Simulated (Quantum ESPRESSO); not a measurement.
# Simulated XPS, UPS and emission spectra of HgS, part 5 of 15

What would valence photoemission of HgS look like, and what sets its shape?

Quantum ESPRESSO 7.5; DFT, PBE, plane waves, ultrasoft GBRV pseudopotentials, scalar-relativistic (the session's first sound run).

So far. Step 5 (The base run: bands): At this level the gap is 1.42 eV on the path. Step 5 (The base run: bands): The path shows an indirect gap of 1.43 eV (valence top between Γ and A, conduction bottom at Γ). The least direct gap is 1.46 eV.

### Step 6. With spin–orbit coupling: self-consistent run

This step: DFT, PBE, plane waves, norm-conserving PseudoDojo pseudopotentials, with spin-orbit coupling (Quantum ESPRESSO 7.5).

Spin–orbit coupling splits and shifts levels of heavy atoms, so the bands are solved again with spinors.

The input, scf.in:

```
&control
  calculation = 'scf'
  prefix = 'pes'
  outdir = './tmp'
  pseudo_dir = './pp'
  tprnfor = .true.
  tstress = .true.
/
&system
  ibrav = 0
  nat = 6
  ntyp = 2
  ecutwfc = 66.0
  ecutrho = 264.0
  occupations = 'smearing'
  nbnd = 110
  smearing = 'fd'
  degauss = 0.00147
  noncolin = .true.
  lspinorb = .true.
/
&electrons
  conv_thr = 3.6e-08
  mixing_beta = 0.5
  electron_maxstep = 120
/
ATOMIC_SPECIES
Hg 200.5920 Hg.upf
S 32.0600 S.upf
CELL_PARAMETERS angstrom
 4.145000000 0.000000000 0.000000000
 -2.072500000 3.589675299 0.000000000
 0.000000000 0.000000000 9.496000000
ATOMIC_POSITIONS crystal
Hg 0.280200000 0.280200000 0.000000000
Hg 0.000000000 0.719800000 0.333333333
Hg 0.719800000 0.000000000 0.666666667
S 0.511100000 0.511100000 0.500000000
S 0.000000000 0.488900000 0.833333333
S 0.488900000 0.000000000 0.166666667
K_POINTS automatic
6 6 4 0 0 0
```

The run is started by

```console
OMP_NUM_THREADS=1 mpirun -n 4 pw.x -nk 4 -in scf.in > scf.out
```

Output:

```text
[banner, memory and clock lines left out]
Program PWSCF v.7.5 starts

          URL

     Message from routine setup:
     using ibrav=0 with symmetry is DISCOURAGED, use correct ibrav instead

     G-vector sticks info

     bravais-lattice index     =            0
     lattice parameter (alat)  =       7.8329  a.u.
     unit-cell volume          =     953.4919 (a.u.)^3
     number of atoms/cell      =            6
     number of atomic types    =            2
     number of electrons       =        78.00
     number of Kohn-Sham states=          110
     kinetic-energy cutoff     =      66.0000  Ry
     charge density cutoff     =     264.0000  Ry
     scf convergence threshold =      3.6E-08
     mixing beta               =       0.5000
     number of iterations used =            8  plain     mixing
     Exchange-correlation= PBE
                           (   1   4   3   4   0   0   0)
     Non magnetic calculation with spin-orbit

     celldm(1)=   7.832915  celldm(2)=   0.000000  celldm(3)=   0.000000
     celldm(4)=   0.000000  celldm(5)=   0.000000  celldm(6)=   0.000000

     crystal axes: (cart. coord. in units of alat)
               a(1) = (   1.000000   0.000000   0.000000 )
               a(2) = (  -0.500000   0.866025   0.000000 )
               a(3) = (   0.000000   0.000000   2.290953 )

     reciprocal axes: (cart. coord. in units 2 pi/alat)
               b(1) = (  1.000000  0.577350 -0.000000 )
               b(2) = (  0.000000  1.154701  0.000000 )
               b(3) = (  0.000000 -0.000000  0.436500 )

     PseudoPot. # 1 for Hg read from file:
     ./pp/Hg.upf
     Pseudo is Norm-conserving + core correction, Zval = 20.0
     Generated using ONCVPSP code by D. R. Hamann
     Using radial grid of 1246 points, 12 beta functions with:
                l(1) =   0
                l(2) =   0
                l(3) =   1
                l(4) =   1
                l(5) =   1
                l(6) =   1
                l(7) =   2
                l(8) =   2
                l(9) =   2
               l(10) =   2
               l(11) =   3
               l(12) =   3

     PseudoPot. # 2 for S  read from file:
     ./pp/S.upf
     Pseudo is Norm-conserving + core correction, Zval =  6.0
     Generated using ONCVPSP code by D. R. Hamann
     Using radial grid of 1146 points, 10 beta functions with:
                l(1) =   0
                l(2) =   0
                l(3) =   1
                l(4) =   1
                l(5) =   1
                l(6) =   1
                l(7) =   2
                l(8) =   2
                l(9) =   2
               l(10) =   2

     atomic species   valence    mass     pseudopotential
     Hg               20.00   200.59200     Hg( 1.00)
     S                 6.00    32.06000     S ( 1.00)

      6 Sym. Ops. (no inversion) found ( 4 have fractional translation)

   Cartesian axes

     site n.     atom                  positions (alat units)
         1        Hg     tau(   1) = (   0.1401000   0.2426603   0.0000000  )
         2        Hg     tau(   2) = (  -0.3599000   0.6233651   0.7636510  )
         3        Hg     tau(   3) = (   0.7198000   0.0000000   1.5273020  )
         4        S      tau(   4) = (   0.2555500   0.4426256   1.1454765  )
         5        S      tau(   5) = (  -0.2444500   0.4233998   1.9091275  )
         6        S      tau(   6) = (   0.4889000   0.0000000   0.3818255  )

     number of k points=    24  Fermi-Dirac smearing, width (Ry)=  0.0015
                       cart. coord. in units 2pi/alat
        k(    1) = (   0.0000000   0.0000000   0.0000000), wk =   0.0069444
        k(    2) = (   0.0000000   0.0000000   0.1091249), wk =   0.0138889
        k(    3) = (   0.0000000   0.0000000  -0.2182498), wk =   0.0069444
        k(    4) = (   0.0000000   0.1924501   0.0000000), wk =   0.0416667
        k(    5) = (   0.0000000   0.1924501   0.1091249), wk =   0.0416667
        k(    6) = (   0.0000000   0.1924501  -0.2182498), wk =   0.0416667
        k(    7) = (   0.0000000   0.3849002   0.0000000), wk =   0.0416667
        k(    8) = (   0.0000000   0.3849002   0.1091249), wk =   0.0416667
        k(    9) = (   0.0000000   0.3849002  -0.2182498), wk =   0.0416667
        k(   10) = (   0.0000000  -0.5773503   0.0000000), wk =   0.0208333
        k(   11) = (   0.0000000  -0.5773503   0.1091249), wk =   0.0416667
        k(   12) = (   0.0000000  -0.5773503  -0.2182498), wk =   0.0208333
        k(   13) = (   0.1666667   0.2886751   0.0000000), wk =   0.0416667
        k(   14) = (   0.1666667   0.2886751   0.1091249), wk =   0.0833333
        k(   15) = (   0.1666667   0.2886751  -0.2182498), wk =   0.0416667
        k(   16) = (   0.1666667   0.4811252   0.0000000), wk =   0.0833333
        k(   17) = (   0.1666667   0.4811252   0.1091249), wk =   0.0833333
        k(   18) = (   0.1666667   0.4811252  -0.2182498), wk =   0.0833333
        k(   19) = (   0.3333333   0.5773503   0.0000000), wk =   0.0138889
        k(   20) = (   0.3333333   0.5773503   0.1091249), wk =   0.0277778
        k(   21) = (   0.3333333   0.5773503  -0.2182498), wk =   0.0138889
        k(   22) = (   0.0000000   0.1924501  -0.1091249), wk =   0.0416667
        k(   23) = (   0.0000000   0.3849002  -0.1091249), wk =   0.0416667
        k(   24) = (  -0.1666667   0.4811252  -0.1091249), wk =   0.0833333

     Dense  grid:    69099 G-vectors     FFT dimensions: (  45,  45,  96)

     Initial potential from superposition of free atoms

     starting charge      77.9997, renormalised to      78.0000
     Starting wfcs are   84 randomized atomic wfcs +   26 random wfcs

     per-process dynamical memory:   314.3 Mb

     Self-consistent Calculation

     iteration #  1     ecut=    66.00 Ry     beta= 0.50
     Davidson diagonalization with overlap
     ethr =  1.00E-02,  avg # of iterations =  5.4

     Threshold (ethr) on eigenvalues was too large:
     Diagonalizing with lowered threshold

     Davidson diagonalization with overlap
     ethr =  5.01E-04,  avg # of iterations =  2.0

     total energy              =   -1067.31911939 Ry
     estimated scf accuracy    <       0.38792762 Ry

     iteration #  2     ecut=    66.00 Ry     beta= 0.50
     Davidson diagonalization with overlap
     ethr =  4.97E-04,  avg # of iterations =  2.8

     total energy              =   -1067.43203892 Ry
     estimated scf accuracy    <       0.06252514 Ry

     iteration #  3     ecut=    66.00 Ry     beta= 0.50
     Davidson diagonalization with overlap
     ethr =  8.02E-05,  avg # of iterations =  6.8

     total energy              =   -1067.44284060 Ry
[...]
3.7348   3.7348   3.7691   3.7691   4.8608   4.8608   4.8992   4.8992
     7.0070   7.0070   7.4717   7.4717   7.4841   7.4841   7.5361   7.5361
     8.5950   8.5950   8.9228   8.9228   8.9322   8.9322  10.3736  10.3736
    12.2290  12.2290  12.2452  12.2452  13.6731  13.6731  13.7988  13.7988
    14.4960  14.4960  15.3764  15.3764  15.5519  15.5519  16.4775  16.4775
    17.4198  17.4198  18.0295  18.0295  18.4155  18.4155  18.7790  18.7790
    18.8473  18.8473  19.0491  19.0491  19.3509  19.3523

          k = 0.0000 0.0000 0.1091 (  8620 PWs)   bands (ev):

  -105.1616-105.1616-105.1616-105.1616-105.1616-105.1616 -67.1508 -67.1508
   -67.1507 -67.1507 -67.1506 -67.1506 -48.9499 -48.9496 -48.9493 -48.9486
   -48.9483 -48.9479 -48.8120 -48.8120 -48.8117 -48.8117 -48.8114 -48.8114
    -4.3518  -4.3491  -3.8364  -3.8286  -3.1318  -3.1249   0.8385   0.8494
     1.2463   1.3219   1.3982   1.4724   1.6890   1.7186   1.7680   1.7851
[...]
18.5031  18.6060  19.0731  19.1383  19.3141  19.3401

          k = 0.0000 0.0000-0.2182 (  8662 PWs)   bands (ev):

  -105.1616-105.1616-105.1616-105.1616-105.1616-105.1616 -67.1508 -67.1508
[...]
18.0588  18.0588  19.0884  19.0884  19.3860  19.3861

          k = 0.0000 0.1925 0.0000 (  8615 PWs)   bands (ev):

  -105.1616-105.1616-105.1616-105.1616-105.1616-105.1616 -67.1508 -67.1508
[...]
18.7313  18.8587  19.3784  19.5296  19.6325  19.6985

          k = 0.0000 0.1925 0.1091 (  8606 PWs)   bands (ev):

  -105.1616-105.1616-105.1616-105.1616-105.1616-105.1616 -67.1508 -67.1508
[...]
18.9439  19.1260  19.1519  19.2244  19.3580  19.3997

          k = 0.0000 0.1925-0.2182 (  8640 PWs)   bands (ev):

  -105.1616-105.1616-105.1616-105.1616-105.1616-105.1616 -67.1509 -67.1509
[...]
18.8172  18.8529  19.3381  19.4196  19.5810  19.6575

          k = 0.0000 0.3849 0.0000 (  8628 PWs)   bands (ev):

  -105.1616-105.1616-105.1616-105.1616-105.1616-105.1616 -67.1508 -67.1508
[...]
19.5886  19.6752  19.8045  19.8202  20.3663  20.4083

          k = 0.0000 0.3849 0.1091 (  8630 PWs)   bands (ev):

  -105.1616-105.1616-105.1616-105.1616-105.1616-105.1616 -67.1509 -67.1508
[...]
19.3041  19.4039  19.7171  19.9943  20.1880  20.2637

          k = 0.0000 0.3849-0.2182 (  8628 PWs)   bands (ev):

  -105.1616-105.1616-105.1616-105.1616-105.1616-105.1616 -67.1509 -67.1509
[...]
19.3602  19.5576  19.6729  19.8018  20.1717  20.2574

          k = 0.0000-0.5774 0.0000 (  8648 PWs)   bands (ev):

  -105.1616-105.1616-105.1616-105.1616-105.1616-105.1616 -67.1508 -67.1508
[...]
20.1850  20.1850  20.3579  20.3579  21.1876  21.1877

          k = 0.0000-0.5774 0.1091 (  8636 PWs)   bands (ev):

  -105.1616-105.1616-105.1616-105.1616-105.1616-105.1616 -67.1509 -67.1508
[...]
19.8329  20.0617  20.2820  20.5816  21.0894  21.1067

          k = 0.0000-0.5774-0.2182 (  8624 PWs)   bands (ev):

  -105.1616-105.1616-105.1616-105.1616-105.1616-105.1616 -67.1509 -67.1509
[...]
19.8514  19.8514  20.2418  20.2418  21.1619  21.1619

          k = 0.1667 0.2887 0.0000 (  8614 PWs)   bands (ev):

  -105.1616-105.1616-105.1616-105.1616-105.1616-105.1616 -67.1508 -67.1508
[...]
19.3162  19.4043  19.6719  19.7271  20.1373  20.3105

          k = 0.1667 0.2887 0.1091 (  8624 PWs)   bands (ev):

  -105.1616-105.1616-105.1616-105.1616-105.1616-105.1616 -67.1508 -67.1508
[...]
19.0931  19.1586  19.6182  19.6712  20.2827  20.3591

          k = 0.1667 0.2887-0.2182 (  8620 PWs)   bands (ev):

  -105.1616-105.1616-105.1616-105.1616-105.1616-105.1616 -67.1509 -67.1509
[...]
19.1846  19.2183  19.8472  19.8531  20.2312  20.3120

          k = 0.1667 0.4811 0.0000 (  8642 PWs)   bands (ev):

  -105.1616-105.1616-105.1616-105.1616-105.1616-105.1616 -67.1508 -67.1508
[...]
19.7502  19.8344  20.0426  20.1289  20.7199  20.8319

          k = 0.1667 0.4811 0.1091 (  8640 PWs)   bands (ev):

  -105.1616-105.1616-105.1616-105.1616-105.1616-105.1616 -67.1509 -67.1508
[...]
k = 0.1667 0.4811-0.2182 (  8644 PWs)   bands (ev):

  -105.1616-105.1616-105.1616-105.1616-105.1616-105.1616 -67.1509 -67.1509
[...]
k = 0.3333 0.5774 0.0000 (  8682 PWs)   bands (ev):

  -105.1616-105.1616-105.1616-105.1616-105.1616-105.1616 -67.1508 -67.1508
[...]
k = 0.3333 0.5774 0.1091 (  8658 PWs)   bands (ev):

  -105.1616-105.1616-105.1616-105.1616-105.1616-105.1616 -67.1509 -67.1508
[...]
19.6763  19.8124  20.3970  20.4310  20.6571  20.6936

          k = 0.3333 0.5774-0.2182 (  8706 PWs)   bands (ev):

  -105.1616-105.1616-105.1616-105.1616-105.1616-105.1616 -67.1509 -67.1509
[...]
19.4097  19.4894  20.8783  20.8783  21.0156  21.0156

          k = 0.0000 0.1925-0.1091 (  8606 PWs)   bands (ev):

  -105.1616-105.1616-105.1616-105.1616-105.1616-105.1616 -67.1508 -67.1508
[...]
18.5647  18.6910  19.2829  19.4237  19.6103  19.6901

          k = 0.0000 0.3849-0.1091 (  8630 PWs)   bands (ev):

  -105.1616-105.1616-105.1616-105.1616-105.1616-105.1616 -67.1508 -67.1508
[...]
19.1642  19.3216  19.9557  19.9732  20.4456  20.4972

          k =-0.1667 0.4811-0.1091 (  8640 PWs)   bands (ev):

  -105.1616-105.1616-105.1616-105.1616-105.1616-105.1616 -67.1509 -67.1508
[...]
1.9452   1.9745   2.2957   2.4549   2.6395   2.8744   3.1441   3.2134
     3.2689   3.3030   3.3809   3.4390   3.5325   3.5598   3.6831   3.7257
     3.7555   3.8163   3.8934   3.9089   4.6565   4.6892   4.9946   5.0190
     5.2984   5.3582   6.0316   6.1109   6.4934   6.5824   6.9398   7.0465
     7.2350   7.3144   7.8829   7.9062   8.2653   8.3275  11.3526  11.4041
    11.8271  11.8892  12.5157  12.5546  12.9946  13.0849  13.8208  13.9608
    14.3817  14.5292  14.9979  15.1533  15.8493  16.0382  16.2822  16.5768
    17.0499  17.1407  17.6262  17.7873  18.9345  19.0622  19.5336  19.6550
    19.6859  19.7487  20.1685  20.2467  20.8699  20.9891

     the Fermi energy is     9.5049 ev

!    total energy              =   -1067.44306727 Ry
     estimated scf accuracy    <       0.00000002 Ry
     smearing contrib. (-TS)   =      -0.00000000 Ry
     internal energy E=F+TS    =   -1067.44306727 Ry

     The total energy is F=E-TS. E is the sum of the following terms:
     one-electron contribution =    -567.04143978 Ry
     hartree contribution      =     300.33748444 Ry
     xc contribution           =    -185.06890263 Ry
     ewald contribution        =    -615.67020930 Ry

     convergence has been achieved in   7 iterations

     Forces acting on atoms (cartesian axes, Ry/au):

     atom    1 type  1   force =    -0.00031793   -0.00055067   -0.00000000
     atom    2 type  1   force =    -0.00031793    0.00055067    0.00000000
     atom    3 type  1   force =     0.00063586   -0.00000000    0.00000000
     atom    4 type  2   force =    -0.00451937   -0.00782777    0.00000000
     atom    5 type  2   force =    -0.00451937    0.00782777    0.00000000
     atom    6 type  2   force =     0.00903873   -0.00000000    0.00000000

     Total force =     0.015694     Total SCF correction =     0.000138

     Computing stress (Cartesian axis) and pressure

          total   stress  (Ry/bohr**3)                   (kbar)     P=       35.91
   0.00024133  -0.00000000  -0.00000000           35.50       -0.00       -0.00
   0.00000000   0.00024133  -0.00000000            0.00       35.50       -0.00
   0.00000000   0.00000000   0.00024960            0.00        0.00       36.72

     XML data file, charge density, pseudopotentials, collected wavefunctions

                                        0.00s GPU  (     235 calls)
```

It took 3.8 min on 4 MPI ranks of Arm Neoverse V2, shared host; 15 min of CPU time.

This step gave:

- free energy: -14523.3028 eV
- Fermi energy: 9.505 eV
- pressure: 3.591 GPa
- gap on the k-mesh: 1.399 eV

The run ends at a pressure of 3.59 GPa, with forces up to 0.23 eV/Å.

(Part 5 of 15 ends here.)

[Logs are printed without paths, hosts, clocks, repeated set-up lines and the standing remarks that a program may print on its own settings, such as how far it seeks lower states.]

[Hosts, paths, dates, database ids (printed as entryN), source tags and the programs' standing remarks are cut or masked in the printed files.]

[Maps of the electrostatic potential energy from the unnamed code leave out the sawtooth potential of an applied field or a dipole correction, so their vacuum need not be flat; work functions include it.]

[Peak lists hold at most the 14 tallest peaks of each spectrum; further lines can be left out.]
